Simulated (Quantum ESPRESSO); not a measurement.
# SnS2 (Berndtite-2T): functionals and potentials for phonons, part 2 of 6

How much do the vibrations of SnS2 (Berndtite-2T) move from one level of theory to another?

Quantum ESPRESSO 7.5; DFT LDA, scalar-relativistic, plane waves, PseudoDojo norm-conserving pseudopotentials.

So far. Step 2 (A first look): A gap of 1.3 eV opens on this mesh, so the crystal is taken as an insulator; the start stands at -0.52 GPa. Step 4 (Ground state): The cell stands at -0.0083 GPa, close enough for phonons.

The database entry behind the starting cell differs from later determinations by our own check (c about 0.5 % short), so it need not match the best structure at ambient conditions.

## (5) Zone-centre response

At q = 0 one unit cell holds all displacements; symmetry groups them into irreducible representations that are solved one by one. The response to a field gives ε∞ and the Born charges, which polar modes need.

ph.in

```
phonons
&INPUTPH
  prefix = 'x'
  outdir = './tmp'
  fildyn = 'g.dyn'
  tr2_ph = 1.0d-18
  epsil  = .true.
/
0.000000000000 0.000000000000 0.000000000000
```

Launch:

```
$ OMP_NUM_THREADS=1 mpirun -n 4 ph.x -nk 4 -in ph.in > ph.out
```

What it wrote:

```text
[banners, grids, parts of the stress and lines that vanish by symmetry left out]
[banner, memory and clock lines left out]
Program PHONON v.7.5

     ./tmp/x.save/

     IMPORTANT: XC functional enforced from input :
     Exchange-correlation= PW
                           (   1   4   0   0   0   0   0)
     Any further DFT definition will be discarded
     Please, verify this is what you really want

     G-vector sticks info

     Reading collected, re-writing distributed wavefunctions in ./tmp/

     Number and degeneracy of irreps per q-point
       N         xq(1)         xq(2)         xq(3)   N irreps
       1   0.000000000   0.000000000   0.000000000       6
        1   2   1   1   2   2

     Calculation of q =    0.0000000   0.0000000   0.0000000

     phonons

     bravais-lattice index     =            4
     lattice parameter (alat)  =       6.8687  a.u.
     unit-cell volume          =     439.1848 (a.u.)^3
     number of atoms/cell      =            3
     number of atomic types    =            2
     kinetic-energy cut-off    =      72.0000  Ry
     charge density cut-off    =     288.0000  Ry
     convergence threshold     =      1.0E-18
     beta                      =       0.7000
     number of iterations used =            4
     Exchange-correlation= PW
                           (   1   4   0   0   0   0   0)

     celldm(1)=    6.86868  celldm(2)=    0.00000  celldm(3)=    1.56494
     celldm(4)=    0.00000  celldm(5)=    0.00000  celldm(6)=    0.00000

     crystal axes: (cart. coord. in units of alat)
               a(1) = (  1.0000  0.0000  0.0000 )
               a(2) = ( -0.5000  0.8660  0.0000 )
               a(3) = (  0.0000  0.0000  1.5649 )

     reciprocal axes: (cart. coord. in units 2 pi/alat)
               b(1) = (  1.0000  0.5774 -0.0000 )
               b(2) = (  0.0000  1.1547  0.0000 )
               b(3) = (  0.0000 -0.0000  0.6390 )

     Atoms inside the unit cell:

     Cartesian axes

     site n.  atom      mass           positions (alat units)
        1  Sn    118.7100   tau(    1) = (    0.00000    0.00000    0.00000  )
        2  S      32.0600   tau(    2) = (   -0.00000    0.57735    0.40386  )
        3  S      32.0600   tau(    3) = (    0.50000    0.28868    1.16108  )

     Computing dynamical matrix for
                    q = (   0.0000000   0.0000000   0.0000000 )

     13 Sym.Ops. (with q -> -q+G )

     G cutoff =  344.1752  (  36221 G-vectors)     FFT grid: ( 40, 40, 60)
     number of k points=    43
                       cart. coord. in units 2pi/alat
        k(    1) = (   0.0000000   0.0000000   0.0000000), wk =   0.0061728
        k(    2) = (   0.0000000   0.0000000   0.1597510), wk =   0.0123457
        k(    3) = (   0.0000000   0.0000000  -0.3195020), wk =   0.0061728
        [... further k-points left out ...]

     PseudoPot. # 1 for Sn read from file:
     ./pseudo/Sn.upf
     Pseudo is Norm-conserving + core correction, Zval = 14.0
     Using radial grid of 1608 points,  6 beta functions with:
                l(1) =   0
                l(2) =   0
                l(3) =   1
                l(4) =   1
                l(5) =   2
                l(6) =   2

     PseudoPot. # 2 for S  read from file:
     ./pseudo/S.upf
     Pseudo is Norm-conserving + core correction, Zval =  6.0
     Using radial grid of 1132 points,  6 beta functions with:
                l(1) =   0
                l(2) =   0
                l(3) =   1
                l(4) =   1
                l(5) =   2
                l(6) =   2

     Mode symmetry, D_3d (-3m)  point group:

     Electric field:
     Dielectric constant
     Born effective charges as d Force / d E

     Atomic displacements:
     There are    6 irreducible representations

     Representation     1      1 modes -  To be done

     Representation     2      2 modes -  To be done

     Representation     3      1 modes -  To be done

     Representation     4      1 modes -  To be done

     Representation     5      2 modes -  To be done

     Representation     6      2 modes -  To be done

     Alpha used in Ewald sum =   2.8000

     Electric Fields Calculation

      iter #   1   av.it.:   8.2
      thresh= 1.000E-02 alpha_mix =  0.700 |ddv_scf|^2 =  3.852E-06

      iter #   2   av.it.:  13.4
      thresh= 1.963E-04 alpha_mix =  0.700 |ddv_scf|^2 =  8.950E-06

      iter #   3   av.it.:  11.2
      thresh= 2.992E-04 alpha_mix =  0.700 |ddv_scf|^2 =  8.389E-09

      iter #   4   av.it.:  14.4
      thresh= 9.159E-06 alpha_mix =  0.700 |ddv_scf|^2 =  1.606E-10

      iter #   5   av.it.:  14.8
      thresh= 1.267E-06 alpha_mix =  0.700 |ddv_scf|^2 =  1.326E-11

      iter #   6   av.it.:  14.8
      thresh= 3.641E-07 alpha_mix =  0.700 |ddv_scf|^2 =  6.051E-13

      iter #   7   av.it.:  14.1
      thresh= 7.779E-08 alpha_mix =  0.700 |ddv_scf|^2 =  2.316E-14

      iter #   8   av.it.:  13.9
      thresh= 1.522E-08 alpha_mix =  0.700 |ddv_scf|^2 =  5.209E-16

      iter #   9   av.it.:  14.9
      thresh= 2.282E-09 alpha_mix =  0.700 |ddv_scf|^2 =  2.663E-16

      iter #  10   av.it.:  13.5
      thresh= 1.632E-09 alpha_mix =  0.700 |ddv_scf|^2 =  1.683E-17

      iter #  11   av.it.:  13.2
      thresh= 4.103E-10 alpha_mix =  0.700 |ddv_scf|^2 =  1.559E-19

     End of electric fields calculation

          Dielectric constant in cartesian axis

          (       9.665184146       0.000000000       0.000000000 )
          (       0.000000000       9.665184146       0.000000000 )
          (       0.000000000       0.000000000       8.119363195 )

          Effective charges (d Force / dE) in cartesian axis without acoustic sum rule applied (asr)

           atom    1  Sn    Mean Z*:        4.00640
      Ex  (        4.96534        0.00000        0.00000 )
      Ey  (        0.00000        4.96534        0.00000 )
      Ez  (        0.00000        0.00000        2.08851 )
           atom    2  S     Mean Z*:       -2.01213
      Ex  (       -2.49581       -0.00000        0.00000 )
      Ey  (       -0.00000       -2.49581        0.00000 )
      Ez  (        0.00000       -0.00000       -1.04479 )
           atom    3  S     Mean Z*:       -2.01213
      Ex  (       -2.49581       -0.00000        0.00000 )
      Ey  (        0.00000       -2.49581        0.00000 )
      Ez  (        0.00000        0.00000       -1.04479 )

          Effective charges Sum: Mean:       -0.01787
             -0.02627        0.00000        0.00000
             -0.00000       -0.02627       -0.00000
              0.00000        0.00000       -0.00107

          Effective charges (d Force / dE) in cartesian axis with asr applied:
           atom    1  Sn    Mean Z*:        4.01235
      E*x (        4.97410        0.00000       -0.00000 )
      E*y (        0.00000        4.97410       -0.00000 )
      E*z (        0.00000        0.00000        2.08886 )
           atom    2  S     Mean Z*:       -2.00618
      E*x (       -2.48705       -0.00000       -0.00000 )
      E*y (       -0.00000       -2.48705        0.00000 )
      E*z (        0.00000       -0.00000       -1.04443 )
           atom    3  S     Mean Z*:       -2.00618
      E*x (       -2.48705       -0.00000        0.00000 )
      E*y (        0.00000       -2.48705        0.00000 )
      E*z (        0.00000        0.00000       -1.04443 )

     Representation #   1 mode #   1

     Self-consistent Calculation

      iter #   1   av.it.:   6.9
      thresh= 1.000E-02 alpha_mix =  0.700 |ddv_scf|^2 =  1.935E-05

      iter #   2   av.it.:  12.3
      thresh= 4.399E-04 alpha_mix =  0.700 |ddv_scf|^2 =  3.644E-05

      iter #   3   av.it.:  11.3
      thresh= 6.037E-04 alpha_mix =  0.700 |ddv_scf|^2 =  3.484E-08

[...]
End of self-consistent calculation

     Convergence has been achieved

     Representation #   2 modes #   2   3

     Self-consistent Calculation

[...]
End of self-consistent calculation

     Convergence has been achieved

     Representation #   3 mode #   4

     Self-consistent Calculation

[...]
End of self-consistent calculation

     Convergence has been achieved

     Representation #   4 mode #   5

     Self-consistent Calculation

[...]
End of self-consistent calculation

     Convergence has been achieved

     Representation #   5 modes #   6   7

     Self-consistent Calculation

[...]
End of self-consistent calculation

     Convergence has been achieved

     Representation #   6 modes #   8   9

     Self-consistent Calculation

[...]
iter #   3   av.it.:  14.1
      thresh= 8.837E-05 alpha_mix =  0.700 |ddv_scf|^2 =  1.152E-09

      iter #   4   av.it.:  14.3
      thresh= 3.395E-06 alpha_mix =  0.700 |ddv_scf|^2 =  5.830E-11

      iter #   5   av.it.:  14.5
      thresh= 7.635E-07 alpha_mix =  0.700 |ddv_scf|^2 =  2.096E-12

      iter #   6   av.it.:  14.3
      thresh= 1.448E-07 alpha_mix =  0.700 |ddv_scf|^2 =  2.519E-15

      iter #   7   av.it.:  13.7
      thresh= 5.019E-09 alpha_mix =  0.700 |ddv_scf|^2 =  1.292E-16

      iter #   8   av.it.:  13.6
      thresh= 1.137E-09 alpha_mix =  0.700 |ddv_scf|^2 =  1.502E-18

      iter #   9   av.it.:  14.5
      thresh= 1.226E-10 alpha_mix =  0.700 |ddv_scf|^2 =  1.399E-20

     End of self-consistent calculation

     Convergence has been achieved

     Number of q in the star =    1
     List of q in the star:
          1   0.000000000   0.000000000   0.000000000

          Dielectric constant in cartesian axis

          (       9.665184146       0.000000000       0.000000000 )
          (       0.000000000       9.665184146       0.000000000 )
          (       0.000000000       0.000000000       8.119363195 )

          Effective charges (d Force / dE) in cartesian axis without acoustic sum rule applied (asr)

           atom    1  Sn    Mean Z*:        4.00640
      Ex  (        4.96534        0.00000        0.00000 )
      Ey  (        0.00000        4.96534        0.00000 )
      Ez  (        0.00000        0.00000        2.08851 )
           atom    2  S     Mean Z*:       -2.01213
      Ex  (       -2.49581       -0.00000        0.00000 )
      Ey  (       -0.00000       -2.49581        0.00000 )
      Ez  (        0.00000       -0.00000       -1.04479 )
           atom    3  S     Mean Z*:       -2.01213
      Ex  (       -2.49581       -0.00000        0.00000 )
      Ey  (        0.00000       -2.49581        0.00000 )
      Ez  (        0.00000        0.00000       -1.04479 )

          Effective charges Sum: Mean:       -0.01787
             -0.02627        0.00000        0.00000
             -0.00000       -0.02627       -0.00000
              0.00000        0.00000       -0.00107

          Effective charges (d Force / dE) in cartesian axis with asr applied:
           atom    1  Sn    Mean Z*:        4.01235
      E*x (        4.97410        0.00000       -0.00000 )
      E*y (        0.00000        4.97410       -0.00000 )
      E*z (        0.00000        0.00000        2.08886 )
           atom    2  S     Mean Z*:       -2.00618
      E*x (       -2.48705       -0.00000       -0.00000 )
      E*y (       -0.00000       -2.48705        0.00000 )
      E*z (        0.00000       -0.00000       -1.04443 )
           atom    3  S     Mean Z*:       -2.00618
      E*x (       -2.48705       -0.00000        0.00000 )
      E*y (        0.00000       -2.48705        0.00000 )
      E*z (        0.00000        0.00000       -1.04443 )

     Diagonalizing the dynamical matrix

     q = (    0.000000000   0.000000000   0.000000000 )

 **************************************************************************
     freq (    1) =       0.029107 [THz] =       0.970904 [cm-1]
     freq (    2) =       0.034140 [THz] =       1.138788 [cm-1]
     freq (    3) =       0.034140 [THz] =       1.138788 [cm-1]
     freq (    4) =       6.171016 [THz] =     205.842921 [cm-1]
     freq (    5) =       6.171016 [THz] =     205.842921 [cm-1]
     freq (    6) =       6.392828 [THz] =     213.241789 [cm-1]
     freq (    7) =       6.392828 [THz] =     213.241789 [cm-1]
     freq (    8) =       9.200367 [THz] =     306.891197 [cm-1]
     freq (    9) =      10.066882 [THz] =     335.795045 [cm-1]
 **************************************************************************

     Mode symmetry, D_3d (-3m)  point group:

     freq (   1-   1) =          1.0  [cm-1]   --> A_2u L_2'       I
     freq (   2-   3) =          1.1  [cm-1]   --> E_u  L_3'       I
     freq (   4-   5) =        205.8  [cm-1]   --> E_u  L_3'       I
     freq (   6-   7) =        213.2  [cm-1]   --> E_g  L_3        R
     freq (   8-   8) =        306.9  [cm-1]   --> A_1g L_1        R
     freq (   9-   9) =        335.8  [cm-1]   --> A_2u L_2'       I
```

It took 6.9 min on 4 MPI ranks of Arm Neoverse V2, shared host; 28 min of CPU time.

Numbers from this step:

| Property | Result |
| --- | --- |
| miss of the charge sum rule | 0.02628 e |
| largest acoustic frequency at the zone centre before the sum rule | 1.14 cm⁻¹ |
| highest optical zone-centre mode (no LO-TO term) | 335.8 cm⁻¹ |
| lowest optical zone-centre mode | 205.8 cm⁻¹ |
| mean high-frequency dielectric constant | 9.150 |
| largest Born charge in size (third of the trace) | 4.006 e |

Born charge (rows field, columns displacement), before the sum rule (e), principal values of the symmetric part by kind of site:

| atom | atoms with these values | low | middle | high | mean |
| --- | --- | --- | --- | --- | --- |
| Sn1 | 1 | 2.09 | 4.97 | 4.97 | 4.01 |
| S2 | 2 | -2.50 | -2.50 | -1.04 | -2.01 |

In full for Sn1:

```
4.97 0.00 0.00
0.00 4.97 0.00
0.00 0.00 2.09
```

High-frequency dielectric tensor:

```
9.67 0.00 0.00
0.00 9.67 0.00
0.00 0.00 8.12
```

The acoustic modes at Γ come out as far as 1.1 cm⁻¹ from zero, where they should vanish, a small numerical error; the Born charges miss their sum rule by 0.026 e, which is fair.

## (6) Zone-centre analysis

A rigid shift of the crystal must cost nothing, but grids and finite bases break this; the acoustic sum rule is imposed before the matrix is diagonalised again. With Born charges the intensities follow, and the static dielectric tensor.

dynmat.in

```
&INPUT
  fildyn = 'g.dyn'
  asr    = 'crystal'
  fileig = 'dynmat.eig'
  lperm  = .true.
/
```

Launch:

```
$ dynmat.x -in dynmat.in > dynmat.out
```

What it wrote:

```text
[banner, memory and clock lines left out]
Program DYNMAT v.7.5

     Reading Dynamical Matrix from file g.dyn
     ...Force constants read
     ...epsilon and Z* read
     Acoustic Sum Rule: || Z*(ASR) - Z*(orig)|| =    2.145795E-02
     Acoustic Sum Rule: ||dyn(ASR) - dyn(orig)||=    2.605985E-05
     A direction for q was not specified:TO-LO splitting will be absent

     Polarizability (A^3 units)
     multiply by 0.269060 for Clausius-Mossotti correction
        44.876464    0.000000    0.000000
         0.000000   44.876464    0.000000
         0.000000    0.000000   36.870751

     IR activities are in (D/A)^2/amu units

# mode   [cm-1]    [THz]      IR
    1     -0.00   -0.0000    0.0000
    2     -0.00   -0.0000    0.0000
    3      0.00    0.0000    0.0000
    4    205.85    6.1712   13.7109
    5    205.85    6.1712   13.7109
    6    213.24    6.3928    0.0000
    7    213.24    6.3928    0.0000
    8    306.89    9.2004    0.0000
    9    335.80   10.0670    2.4180

Electronic dielectric permittivity tensor (relative, adimensional)
         9.665184    0.000000    0.000000
         0.000000    9.665184    0.000000
         0.000000    0.000000    8.119363

 ... with zone-center polar mode contributions
        20.269171    0.000000    0.000000
         0.000000   20.269171   -0.000000
         0.000000   -0.000000    8.822115

[end of the log left out, with the tail of the file of modes that dynmat.x writes under the same name]
```

Elapsed: 0.47 s, on 1 thread.

Numbers from this step:

```
mean static dielectric constant : 16.45
```

Unit eigenvectors of the mass-weighted matrix after the sum rule; no LO-TO term. Modes at Γ, with each element's share of the kinetic energy:

| mode | frequency (cm⁻¹) | symmetry | Sn % | S % |
| --- | --- | --- | --- | --- |
| 1 | 0.0 | acoustic | 65 | 35 |
| 2 | 0.0 | acoustic | 65 | 35 |
| 3 | 0.0 | acoustic | 65 | 35 |
| 4 | 205.8 | Eu | 35 | 65 |
| 5 | 205.8 | Eu | 35 | 65 |
| 6 | 213.2 | Eg | 0 | 100 |
| 7 | 213.2 | Eg | 0 | 100 |
| 8 | 306.9 | A1g | 0 | 100 |
| 9 | 335.8 | A2u | 35 | 65 |

Displacements in mode 4 (205.8 cm⁻¹), the largest set to 1:
```
Sn1  0.54  0.48  0.00
S2  -1.00 -0.89  0.00
S3  -1.00 -0.89  0.00
```

Displacements in mode 7 (213.2 cm⁻¹), the largest set to 1:
```
Sn1  0.00  0.00  0.00
S2  -0.33  1.00  0.00
S3   0.33 -1.00  0.00
```

Degenerate modes summed, no LO-TO term. Infrared lines, with heights relative to the strongest:

| position (cm⁻¹) | lines merged | label | IR intensity, relative |
| --- | --- | --- | --- |
| 206 | 2 | Eu | 100 |
| 213 | 2 | Eg | 0.0 |
| 307 | 1 | A1g | 0.0 |
| 336 | 1 | A2u | 8.8 |

Static dielectric tensor (ions relaxed, fixed cell):

```
20.27  0.00  0.00
 0.00 20.27  0.00
 0.00  0.00  8.82
```

The rule moves no optical mode by more than 0.1 cm⁻¹.

## (7) Modes along a direction of q (1 0 0)

A longitudinal polar mode sets up a macroscopic field that stiffens it; the term hangs on the direction from which q goes to zero.

dynmat.in

```
&INPUT
  fildyn = 'g.dyn'
  asr    = 'crystal'
  fileig = 'dynmat.eig'
  q(1)   = 1.0
  q(2)   = 0.0
  q(3)   = 0.0
/
```

Launch:

```
$ dynmat.x -in dynmat.in > dynmat.out
```

What it wrote:

```text
[banner, memory and clock lines left out]
Program DYNMAT v.7.5

     Reading Dynamical Matrix from file g.dyn
     ...Force constants read
     ...epsilon and Z* read
     Acoustic Sum Rule: || Z*(ASR) - Z*(orig)|| =    2.145795E-02
     Acoustic Sum Rule: ||dyn(ASR) - dyn(orig)||=    2.605985E-05

     Polarizability (A^3 units)
     multiply by 0.269060 for Clausius-Mossotti correction
        44.876464    0.000000    0.000000
         0.000000   44.876464    0.000000
         0.000000    0.000000   36.870751

     IR activities are in (D/A)^2/amu units

# mode   [cm-1]    [THz]      IR
    1     -0.00   -0.0000    0.0000
    2     -0.00   -0.0000    0.0000
    3      0.00    0.0000    0.0000
    4    205.85    6.1712   13.7109
    5    213.24    6.3928    0.0000
    6    213.24    6.3928    0.0000
    7    298.10    8.9368   13.7109
    8    306.89    9.2004    0.0000
    9    335.80   10.0670    2.4180

[end of the log left out, with the tail of the file of modes that dynmat.x writes under the same name]
```

It took 0.47 s on 1 thread.

Numbers from this step:

| Item | Value |
| --- | --- |
| highest mode moved by the LO-TO term | 298.1 cm⁻¹ |

Zone-centre frequencies as printed; negative means imaginary. Modes:

| mode | frequency (cm⁻¹) |
| --- | --- |
| 1 | 0 |
| 2 | 0 |
| 3 | 0 |
| 4 | 205.8 |
| 5 | 213.2 |
| 6 | 213.2 |
| 7 | 298.1 |
| 8 | 306.9 |
| 9 | 335.8 |

The field moves one mode, from 206 to 298 cm⁻¹; the others stay.

## (8) The LO-TO splitting (0 0 1)

dynmat.in

```
&INPUT
  fildyn = 'g.dyn'
  asr    = 'crystal'
  fileig = 'dynmat.eig'
  q(1)   = 0.0
  q(2)   = 0.0
  q(3)   = 1.0
/
```

Launch:

```
$ dynmat.x -in dynmat.in > dynmat.out
```

What it wrote:

```text
[banners, grids, parts of the stress and lines that vanish by symmetry left out]
[banner, memory and clock lines left out]
Program DYNMAT v.7.5

     Reading Dynamical Matrix from file g.dyn
     ...Force constants read
     ...epsilon and Z* read
     Acoustic Sum Rule: || Z*(ASR) - Z*(orig)|| =    2.145795E-02
     Acoustic Sum Rule: ||dyn(ASR) - dyn(orig)||=    2.605985E-05

     Polarizability (A^3 units)
     multiply by 0.269060 for Clausius-Mossotti correction
        44.876464    0.000000    0.000000
         0.000000   44.876464    0.000000
         0.000000    0.000000   36.870751

     IR activities are in (D/A)^2/amu units

# mode   [cm-1]    [THz]      IR
    1     -0.00   -0.0000    0.0000
    2     -0.00   -0.0000    0.0000
[...]
8    306.89    9.2004    0.0000
    9    350.03   10.4936    2.4180

[end of the log left out, with the tail of the file of modes that dynmat.x writes under the same name]
```

Elapsed: 0.47 s, on 1 thread.

Numbers from this step:

| Item | Value |
| --- | --- |
| highest mode moved by the LO-TO term | 350.0 cm⁻¹ |

Zone-centre frequencies as printed; negative means imaginary. Modes:

| mode | frequency (cm⁻¹) |
| --- | --- |
| 1 | 0 |
| 2 | 0 |
| 3 | 0 |
| 4 | 205.8 |
| 5 | 205.8 |
| 6 | 213.2 |
| 7 | 213.2 |
| 8 | 306.9 |
| 9 | 350 |

The field moves one mode, from 336 to 350 cm⁻¹; the others stay.

[end of part 2 of 6]

[Host names and launcher messages were left out of these logs when they were recorded.]

[Logs are printed without paths, hosts, clocks, repeated set-up lines and the standing remarks that a program may print on its own settings, such as how far it seeks lower states.]

[Hosts, paths, dates, database ids (printed as entryN), source tags and the programs' standing remarks are cut or masked in the printed files.]
